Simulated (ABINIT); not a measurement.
# CsSnBr3 (Pm-3m): G0W0 with ABINIT, start to end, part 2 of 3

How does a plane-wave GW calculation on CsSnBr3 (Pm-3m) run from the first input to the gap?

ABINIT 10.8.3; PBE and many-body steps on it, plane waves. Known limits of the many-body steps: not at the basis limit; screening runs away on this mesh; no spin-orbit coupling; coarse k mesh.

So far. Step 2 (Ground state): The gap is direct, at (0.500, 0.500, 0.500).

### 3. Bands along the symmetry lines

Level of this step: DFT, PBE, plane waves, norm-conserving pseudopotentials (ABINIT).

The cheap functional maps the bands first; the places of the edges decide which points the dearer methods must see.

File run.abi:

```
acell 3*1.0 Angstrom
rprim 
  5.839005610000 0.000000000000 0.000000000000
  0.000000000000 5.839005610000 0.000000000000
  0.000000000000 0.000000000000 5.839005610000
ntypat 3
znucl 55 50 35
natom 5
typat 1 2 3 3 3
xred 
  0.000000000000 0.000000000000 0.000000000000
  0.500000000000 0.500000000000 0.500000000000
  0.500000000000 0.000000000000 0.500000000000
  0.500000000000 0.500000000000 0.000000000000
  0.000000000000 0.500000000000 0.500000000000
pp_dirpath "pseudos"
pseudos "Cs.upf, Sn.upf, Br.upf"
ecut 38
iscf -2
irdden 1
kptopt 0
nkpt 26
kpt 
  0.00000000 0.00000000 0.00000000
  0.00000000 0.12500000 0.00000000
  0.00000000 0.25000000 0.00000000
  0.00000000 0.37500000 0.00000000
  0.00000000 0.50000000 0.00000000
  0.12500000 0.50000000 0.00000000
  0.25000000 0.50000000 0.00000000
  0.37500000 0.50000000 0.00000000
  0.50000000 0.50000000 0.00000000
  0.37500000 0.37500000 0.00000000
  0.25000000 0.25000000 0.00000000
  0.12500000 0.12500000 0.00000000
  0.00000000 0.00000000 0.00000000
  0.12500000 0.12500000 0.12500000
  0.25000000 0.25000000 0.25000000
  0.37500000 0.37500000 0.37500000
  0.50000000 0.50000000 0.50000000
  0.37500000 0.50000000 0.37500000
  0.25000000 0.50000000 0.25000000
  0.12500000 0.50000000 0.12500000
  0.00000000 0.50000000 0.00000000
  0.50000000 0.50000000 0.50000000
  0.50000000 0.50000000 0.37500000
  0.50000000 0.50000000 0.25000000
  0.50000000 0.50000000 0.12500000
  0.50000000 0.50000000 0.00000000
istwfk *1
nband 48
nbdbuf 2
tolwfr 1e-08
nstep 40
prtwf 0
prtvol 0
indata_prefix "in"
outdata_prefix "out"
tmpdata_prefix "tmp"
```

Launch:

```sh
$ OMP_NUM_THREADS=1 mpirun -n 4 abinit run.abi > log
```

Numbers of over 12 decimals in the logs are rounded to 6 here.

Output:

```text
.Version 10.8.3 of ABINIT. v10.8.2 released Aug 2026.

 Symmetries : space group Pm -3 m (#221); Bravais cP (primitive cubic)
[... echo of the input left out ...]
== DATASET  1 ==================================================================
-   mpi_nproc: 4, omp_nthreads: 1 (-1 if OMP is not activated)

--- !DatasetInfo
iteration_state: {dtset: 1, }
dimensions: {natom: 5, nkpt: 26, mband: 48, nsppol: 1, nspinor: 1, nspden: 1, mpw: 15155, }
cutoff_energies: {ecut:  38.0, pawecutdg:  -1.0, }
electrons: {nelect:   8.20000000E+01, charge:   0.00000000E+00, occopt:   1.00000000E+00, tsmear:   1.00000000E-02, }

 Real(R)+Recip(G) space primitive vectors, cartesian coordinates (Bohr,Bohr^-1):
 R(1)= 11.0341215  0.0000000  0.0000000  G(1)=  0.0906280  0.0000000  0.0000000
 R(2)=  0.0000000 11.0341215  0.0000000  G(2)=  0.0000000  0.0906280  0.0000000
 R(3)=  0.0000000  0.0000000 11.0341215  G(3)=  0.0000000  0.0000000  0.0906280
 Unit cell volume ucvol=  1.3434245E+03 bohr^3
 Angles (23,13,12)=  9.00000000E+01  9.00000000E+01  9.00000000E+01 degrees

 getcut: wavevector=  0.0000  0.0000  0.0000  ngfft=  64  64  64
         ecut(hartree)=     38.000   => boxcut(ratio)=   2.09019

--- Pseudopotential description ------------------------------------------------
- Cs Generated using ONCVPSP code by D. R. Hamann
- 55.00000   9.00000  171031                  znucl, zion, pspdat
12 -101130 3 -1 2414                          pspcod,pspxc,lmax,lloc,mmax
     nproj     2     2     2     2
  pspatm : epsatm=   22.81663564
         --- l  ekb(1:nproj) -->
             0    6.176104    0.756334
             1    6.263084    0.786397
             2    3.737592    0.906929
[...]
pspatm: atomic psp has been read  and splines computed

- Sn Generated using ONCVPSP code by D. R. Hamann
- 50.00000  22.00000  171031                  znucl, zion, pspdat
12 -101130 2 -1 1628                          pspcod,pspxc,lmax,lloc,mmax
     nproj     2     2     2     0
  pspatm : epsatm=   27.31087254
         --- l  ekb(1:nproj) -->
[...]
pspatm: atomic psp has been read  and splines computed

- Br Generated using ONCVPSP code by D. R. Hamann
- 35.00000  17.00000  171031                  znucl, zion, pspdat
12 -101130 2 -1 1098                          pspcod,pspxc,lmax,lloc,mmax
     nproj     2     2     2     0
  pspatm : epsatm=   32.00824270
         --- l  ekb(1:nproj) -->
[...]
pspatm: atomic psp has been read  and splines computed

--------------------------------------------------------------------------------

================================================================================
 prteigrs : about to open file out_EIG
 Non-SCF case, kpt    1 (  0.00000  0.00000  0.00000), residuals and eigenvalues=
  5.31E-09  1.81E-09  2.85E-09  4.48E-09  3.45E-09  3.71E-09  4.49E-09  2.70E-09
[...]
Non-SCF case, kpt   25 (  0.50000  0.50000  0.12500), residuals and eigenvalues=
[...]
Non-SCF case, kpt   26 (  0.50000  0.50000  0.00000), residuals and eigenvalues=
[...]
-1.2832E-02 -1.1077E-02 -1.1077E-02  1.6119E-02  7.2390E-02  1.4586E-01
  1.4586E-01  2.5261E-01  2.7007E-01  2.8605E-01  2.8994E-01  3.0365E-01

--- !ResultsGS
iteration_state: {dtset: 1, }
comment   : Summary of ground state results
lattice_vectors:
- [ 11.0341215,   0.0000000,   0.0000000, ]
- [  0.0000000,  11.0341215,   0.0000000, ]
- [  0.0000000,   0.0000000,  11.0341215, ]
lattice_lengths: [  11.03412,   11.03412,   11.03412, ]
lattice_angles: [ 90.000,  90.000,  90.000, ] # degrees, (23, 13, 12)
lattice_volume:   1.3434245E+03
convergence: {deltae:  0.000E+00, res2:  0.000E+00, residm:  9.985E-09, diffor:  0.000E+00, }
etotal    :  -6.51293809E+02
entropy   :   0.00000000E+00
fermie    :   1.08042188E-01
cartesian_stress_tensor: null
pressure_GPa: null
xred      :
- [  0.0000E+00,   0.0000E+00,   0.0000E+00, Cs]
- [  5.0000E-01,   5.0000E-01,   5.0000E-01, Sn]
- [  5.0000E-01,   0.0000E+00,   5.0000E-01, Br]
- [  5.0000E-01,   5.0000E-01,   0.0000E+00, Br]
- [  0.0000E+00,   5.0000E-01,   5.0000E-01, Br]
cartesian_forces: null
force_length_stats: {min: null, max: null, mean: null, }

 Integrated electronic density in atomic spheres:
 ------------------------------------------------
 Atom  Sphere_radius  Integrated_density
[...]
================================================================================

 ----iterations are completed or convergence reached----

 Mean square residual over all n,k,spin=   61.137E-10; max=  99.846E-10
 reduced coordinates (array xred) for    5 atoms
[...]
0.500000000000      0.500000000000      0.000000000000
       0.000000000000      0.500000000000      0.500000000000

 cartesian coordinates (angstrom) at end:
    1      0.000000     0.000000     0.000000
    2      2.919503     2.919503     2.919503
    3      2.919503     0.000000     2.919503
    4      2.919503     2.919503     0.000000
    5      0.000000     2.919503     2.919503
 length scales=  1.889726125908  1.889726125908  1.889726125908 bohr
              =  1.000000000000  1.000000000000  1.000000000000 angstroms
 prteigrs : about to open file out_EIG
 Eigenvalues (hartree) for nkpt=  26  k points:
 kpt#   1, nband= 48, wtk=  1.00000, kpt=  0.0000  0.0000  0.0000 (reduced coord)
[...]
kpt#   2, nband= 48, wtk=  1.00000, kpt=  0.0000  0.1250  0.0000 (reduced coord)
[...]
kpt#   3, nband= 48, wtk=  1.00000, kpt=  0.0000  0.2500  0.0000 (reduced coord)
[...]
kpt#  25, nband= 48, wtk=  1.00000, kpt=  0.5000  0.5000  0.1250 (reduced coord)
[...]
kpt#  26, nband= 48, wtk=  1.00000, kpt=  0.5000  0.5000  0.0000 (reduced coord)
[...]
-0.07484   -0.03716   -0.01306   -0.01283   -0.01283   -0.01108   -0.01108    0.01612
   0.07239    0.14586    0.14586    0.25261    0.27007    0.28605    0.28994    0.30365

== END DATASET(S) ==============================================================
================================================================================

 -outvars: echo values of variables after computation  --------
            nband          48
             nkpt          26
          spgroup         221
 [... the other variables as echoed above ...]

 Calculation completed.
```

The job ended after 4.1 min (4 MPI ranks of Intel Xeon Platinum 8259CL at 2.50GHz (Skylake/Cascade Lake), shared host; peak memory 0.71 GiB).

Numbers from this step:

```
gap                        : 0.5029 eV
k of the valence top       : 0.5, 0.5, 0.5
k of the conduction bottom : 0.5, 0.5, 0.5
least direct gap           : 0.5029 eV
```

The gap is 0.503 eV, as in the run before at this level.

The electronic bands at the labelled points (eV, zero at the top of the highest filled band):

```csv
point,band 38,band 39,band 40,band 41,band 42,band 43,band 44,band 45
Γ,-2.99,-2.86,-2.86,-2.86,2.26,3.30,3.30,3.95
halfway,-3.05,-2.92,-2.92,-2.75,2.83,3.22,3.69,3.76
X,-3.12,-2.97,-2.97,-1.99,1.49,3.69,4.33,4.34
halfway,-3.10,-3.03,-2.72,-1.72,1.26,2.80,4.08,4.15
M,-3.24,-3.24,-2.50,-0.97,1.03,1.03,3.93,4.41
halfway,-3.03,-2.98,-2.75,-2.56,2.85,2.97,3.43,4.02
Γ,-2.99,-2.86,-2.86,-2.86,2.26,3.30,3.30,3.95
halfway,-2.77,-2.77,-2.75,-2.43,2.61,2.61,2.88,3.72
R,-2.49,-2.49,-2.49,0.00,0.50,0.50,0.50,3.75
halfway,-2.84,-2.78,-2.67,-1.53,1.02,2.43,2.70,4.06
X,-3.12,-2.97,-2.97,-1.99,1.49,3.69,4.33,4.34
jump to R,-2.49,-2.49,-2.49,0.00,0.50,0.50,0.50,3.75
halfway,-2.77,-2.77,-2.50,-0.79,0.77,0.77,2.40,4.19
M,-3.24,-3.24,-2.50,-0.97,1.03,1.03,3.93,4.41
```

### 4. Empty states on the mesh, 2×2×2 mesh, 347 bands

The sums over transitions need many empty states on a uniform mesh; this step solves for them.

File run.abi:

```
acell 3*1.0 Angstrom
rprim 
  5.839005610000 0.000000000000 0.000000000000
  0.000000000000 5.839005610000 0.000000000000
  0.000000000000 0.000000000000 5.839005610000
ntypat 3
znucl 55 50 35
natom 5
typat 1 2 3 3 3
xred 
  0.000000000000 0.000000000000 0.000000000000
  0.500000000000 0.500000000000 0.500000000000
  0.500000000000 0.000000000000 0.500000000000
  0.500000000000 0.500000000000 0.000000000000
  0.000000000000 0.500000000000 0.500000000000
pp_dirpath "pseudos"
pseudos "Cs.upf, Sn.upf, Br.upf"
ecut 38
ngkpt 2 2 2
nshiftk 1
shiftk 0 0 0
kptopt 1
chksymbreak 0
iscf -2
irdden 1
istwfk *1
nband 347
nbdbuf 30
tolwfr 1e-09
nstep 60
prtvol 0
indata_prefix "in"
outdata_prefix "out"
tmpdata_prefix "tmp"
```

Output:

```text
.Version 10.8.3 of ABINIT. v10.8.2 released Aug 2026.

 Symmetries : space group Pm -3 m (#221); Bravais cP (primitive cubic)
[... echo of the input left out ...]
== DATASET  1 ==================================================================
-   mpi_nproc: 4, omp_nthreads: 1 (-1 if OMP is not activated)

--- !DatasetInfo
iteration_state: {dtset: 1, }
dimensions: {natom: 5, nkpt: 4, mband: 347, nsppol: 1, nspinor: 1, nspden: 1, mpw: 15155, }
cutoff_energies: {ecut:  38.0, pawecutdg:  -1.0, }
electrons: {nelect:   8.20000000E+01, charge:   0.00000000E+00, occopt:   1.00000000E+00, tsmear:   1.00000000E-02, }

 Real(R)+Recip(G) space primitive vectors, cartesian coordinates (Bohr,Bohr^-1):
 R(1)= 11.0341215  0.0000000  0.0000000  G(1)=  0.0906280  0.0000000  0.0000000
 R(2)=  0.0000000 11.0341215  0.0000000  G(2)=  0.0000000  0.0906280  0.0000000
 R(3)=  0.0000000  0.0000000 11.0341215  G(3)=  0.0000000  0.0000000  0.0906280
 Unit cell volume ucvol=  1.3434245E+03 bohr^3
 Angles (23,13,12)=  9.00000000E+01  9.00000000E+01  9.00000000E+01 degrees

 getcut: wavevector=  0.0000  0.0000  0.0000  ngfft=  64  64  64
         ecut(hartree)=     38.000   => boxcut(ratio)=   2.09019

--- Pseudopotential description ------------------------------------------------
- Cs Generated using ONCVPSP code by D. R. Hamann
- 55.00000   9.00000  171031                  znucl, zion, pspdat
12 -101130 3 -1 2414                          pspcod,pspxc,lmax,lloc,mmax
     nproj     2     2     2     2
  pspatm : epsatm=   22.81663564
         --- l  ekb(1:nproj) -->
             0    6.176104    0.756334
             1    6.263084    0.786397
             2    3.737592    0.906929
[...]
pspatm: atomic psp has been read  and splines computed

- Sn Generated using ONCVPSP code by D. R. Hamann
- 50.00000  22.00000  171031                  znucl, zion, pspdat
12 -101130 2 -1 1628                          pspcod,pspxc,lmax,lloc,mmax
     nproj     2     2     2     0
  pspatm : epsatm=   27.31087254
         --- l  ekb(1:nproj) -->
[...]
pspatm: atomic psp has been read  and splines computed

- Br Generated using ONCVPSP code by D. R. Hamann
- 35.00000  17.00000  171031                  znucl, zion, pspdat
12 -101130 2 -1 1098                          pspcod,pspxc,lmax,lloc,mmax
     nproj     2     2     2     0
  pspatm : epsatm=   32.00824270
         --- l  ekb(1:nproj) -->
[...]
pspatm: atomic psp has been read  and splines computed

--------------------------------------------------------------------------------

================================================================================
 prteigrs : about to open file out_EIG
 Non-SCF case, kpt    1 (  0.00000  0.00000  0.00000), residuals and eigenvalues=
  5.69E-10  2.90E-10  4.18E-10  4.17E-10  7.77E-10  3.60E-10  3.45E-10  2.08E-10
  2.43E-10  4.17E-10  1.80E-10  7.56E-10  9.71E-10  1.11E-10  2.36E-10  5.32E-10
  1.20E-10  7.92E-10  6.40E-11  1.88E-10  4.71E-10  9.15E-10  2.38E-10  4.50E-10
[...]
-4.6808E+00 -3.0553E+00 -3.0553E+00 -3.0553E+00 -2.1458E+00 -2.1458E+00
 -2.1458E+00 -2.1442E+00 -2.1442E+00 -2.1442E+00 -2.1442E+00 -2.1442E+00
 -2.1442E+00 -2.1397E+00 -2.1397E+00 -2.1397E+00 -2.1397E+00 -2.1397E+00
[...]
2.6311E+00  2.6319E+00  2.6319E+00  2.6319E+00  2.6352E+00  2.6352E+00
  2.6352E+00  2.6478E+00  2.6479E+00  2.6528E+00  2.6528E+00  2.6529E+00
  2.6584E+00  2.6584E+00  2.6586E+00  2.6869E+00  2.6881E+00
 prteigrs : prtvol=0 or 1, do not print more k-points.

--- !ResultsGS
iteration_state: {dtset: 1, }
comment   : Summary of ground state results
lattice_vectors:
- [ 11.0341215,   0.0000000,   0.0000000, ]
- [  0.0000000,  11.0341215,   0.0000000, ]
- [  0.0000000,   0.0000000,  11.0341215, ]
lattice_lengths: [  11.03412,   11.03412,   11.03412, ]
lattice_angles: [ 90.000,  90.000,  90.000, ] # degrees, (23, 13, 12)
lattice_volume:   1.3434245E+03
convergence: {deltae:  0.000E+00, res2:  0.000E+00, residm:  9.960E-10, diffor:  0.000E+00, }
etotal    :  -6.51293809E+02
entropy   :   0.00000000E+00
fermie    :   1.08042188E-01
cartesian_stress_tensor: null
pressure_GPa: null
xred      :
- [  0.0000E+00,   0.0000E+00,   0.0000E+00, Cs]
- [  5.0000E-01,   5.0000E-01,   5.0000E-01, Sn]
- [  5.0000E-01,   0.0000E+00,   5.0000E-01, Br]
- [  5.0000E-01,   5.0000E-01,   0.0000E+00, Br]
- [  0.0000E+00,   5.0000E-01,   5.0000E-01, Br]
cartesian_forces: null
force_length_stats: {min: null, max: null, mean: null, }

 Integrated electronic density in atomic spheres:
 ------------------------------------------------
 Atom  Sphere_radius  Integrated_density
[...]
================================================================================

 ----iterations are completed or convergence reached----

 Mean square residual over all n,k,spin=   49.673E-11; max=  99.600E-11
 reduced coordinates (array xred) for    5 atoms
[...]
0.000000000000      0.500000000000      0.500000000000

 cartesian coordinates (angstrom) at end:
    1      0.000000     0.000000     0.000000
    2      2.919503     2.919503     2.919503
    3      2.919503     0.000000     2.919503
    4      2.919503     2.919503     0.000000
    5      0.000000     2.919503     2.919503
 length scales=  1.889726125908  1.889726125908  1.889726125908 bohr
              =  1.000000000000  1.000000000000  1.000000000000 angstroms
 prteigrs : about to open file out_EIG
 Eigenvalues (hartree) for nkpt=   4  k points:
 kpt#   1, nband=347, wtk=  0.12500, kpt=  0.0000  0.0000  0.0000 (reduced coord)
[...]
2.63113    2.63113    2.63113    2.63194    2.63194    2.63194    2.63518    2.63518
   2.63519    2.64785    2.64786    2.65276    2.65278    2.65291    2.65842    2.65844
   2.65855    2.68693    2.68807
 prteigrs : prtvol=0 or 1, do not print more k-points.

== END DATASET(S) ==============================================================
================================================================================

 -outvars: echo values of variables after computation  --------
            nband         347
             nkpt           4
          spgroup         221
 [... the other variables as echoed above ...]

 Calculation completed.
```

The job ended after 11 min (4 MPI ranks; peak memory 0.8 GiB; 46 min of CPU time).

This step gave:

| Property | Result |
| --- | --- |
| gap | 0.5029 eV |
| k of the valence top | 0.5, 0.5, 0.5 |
| k of the conduction bottom | 0.5, 0.5, 0.5 |
| least direct gap | 0.5029 eV |
| k points computed | 4 |
| lowest point of the top converged band, above the valence top | 65.2866 eV |

On this mesh the gap is 0.503 eV.

### 5. Screening, 2×2×2 mesh, 317 bands, screening to 119.7 eV

The RPA dielectric matrix is built and inverted for each q.

This step: RPA screening on PBE, plane waves, norm-conserving pseudopotentials.

Edit run.abi of step 4 so:

```diff
@@ -23,10 +23,11 @@
 chksymbreak 0
-iscf -2
-irdden 1
 istwfk *1
-nband 347
-nbdbuf 30
-tolwfr 1e-09
-nstep 60
-prtvol 0
+occopt 1
+irdwfk 1
+optdriver 3
+nband 317
+ecuteps 4.4
+inclvkb 2
+awtr 1
+symchi 1
 indata_prefix "in"
```

Output:

```text
.Version 10.8.3 of ABINIT. v10.8.2 released Aug 2026.

 Symmetries : space group Pm -3 m (#221); Bravais cP (primitive cubic)
[... echo of the input left out ...]
== DATASET  1 ==================================================================
-   mpi_nproc: 4, omp_nthreads: 1 (-1 if OMP is not activated)

--- !DatasetInfo
iteration_state: {dtset: 1, }
dimensions: {natom: 5, nkpt: 4, mband: 317, nsppol: 1, nspinor: 1, nspden: 1, mpw: 15155, }
cutoff_energies: {ecut:  38.0, pawecutdg:  -1.0, }
electrons: {nelect:   8.20000000E+01, charge:   0.00000000E+00, occopt:   1.00000000E+00, tsmear:   1.00000000E-02, }

 SCREENING: Calculation of the susceptibility and dielectric matrices

 Based on a program developped by R.W. Godby, V. Olevano, G. Onida, and L. Reining.
 Incorporated in ABINIT by V. Olevano, G.-M. Rignanese, and M. Torrent.
.Using double precision arithmetic ; gwpc =  8

[... cell and pseudopotentials left out ...]
--------------------------------------------------------------------------------

 ==== K-mesh for the wavefunctions ====
 Number of points in the irreducible wedge :     4
[... list of points left out ...]
 Together with 48 symmetry operations and time-reversal symmetry
 yields     8 points in the full Brillouin Zone.

 ==== Q-mesh for the screening function ====
 Number of points in the irreducible wedge :     4
[... list of points left out ...]
 Together with 48 symmetry operations and time-reversal symmetry
 yields     8 points in the full Brillouin Zone.

 setmesh: FFT mesh size selected  =    45x   45x   45
          total number of points  =        91125

 vcoul_init : cutoff-mode = AUXILIARY_FUNCTION
 q-points for optical limit:   1
     1)      0.000010    0.000020    0.000030

- screening: taking advantage of time-reversal symmetry
- Maximum band index for partially occupied states nbvw = 41
- Remaining bands to be divided among processors   nbcw = 276
- Number of bands treated by each node ~69

 Number of electrons calculated from density =   82.0000; Expected =   82.0000
 average of density, n =  0.061038
 r_s =    1.5756
 omega_plasma =   23.8317 [eV]

 calculating chi0 at frequencies [eV] :
  1    0.000000E+00    0.000000E+00
  2    0.000000E+00    2.383175E+01

--------------------------------------------------------------------------------
  q-point number  1        q = ( 0.000000, 0.000000, 0.000000) [r.l.u.]
--------------------------------------------------------------------------------
[... chi0 elements left out ...]
 For q-point:  0.000010 0.000020 0.000030
  dielectric constant = 110.3422
  dielectric constant without local fields = 137.9075

  Average fulfillment of the sum rule on Im[epsilon] for q-point    1 :     59.76  [%]
[... wings left out ...]
  q-point number  2        q = ( 0.500000, 0.000000, 0.000000) [r.l.u.]
--------------------------------------------------------------------------------
[... chi0 elements left out ...]
  Average fulfillment of the sum rule on Im[epsilon] for q-point    2 :     63.60  [%]

 [... 2 further q-points ...]
```

It took 5.5 min on 4 MPI ranks; peak memory 3.9 GiB; 22 min of CPU time.

This step gave:

```
ε∞ with local fields, on this mesh, along the program's q direction : 110.3
the same without local fields                                       : 137.9
plasma frequency                                                    : 23.83 eV
plane waves in the screening matrix                                 : 619
```

Local fields lower ε∞ by 20 %. The value itself is an artefact of the mesh, where one narrow direct gap carries too much weight.

[end of part 2 of 3]

[Paths, hosts, dates, memory and timing lines, banners, echoed tables and standing remarks are left out of the program output.]

[Logs are printed without paths, hosts, clocks, repeated set-up lines and the standing remarks that a program may print on its own settings, such as how far it seeks lower states.]

[Runs of the session that timed out or met a known fault of the program may be left out.]

[Hosts, paths, dates, database ids (printed as entryN), source tags and the programs' standing remarks are cut or masked in the printed files.]

[G0W0 gaps are taken among the corrected bands and points alone; a level outside them can change the order at an edge.]

[Where the unnamed code stands beside ABINIT at settings called matched, ABINIT's density can come from a denser mesh and the files from another edition; pairs whose starting gaps differed by over 0.03 eV were left out, so agreement reads better than it is.]
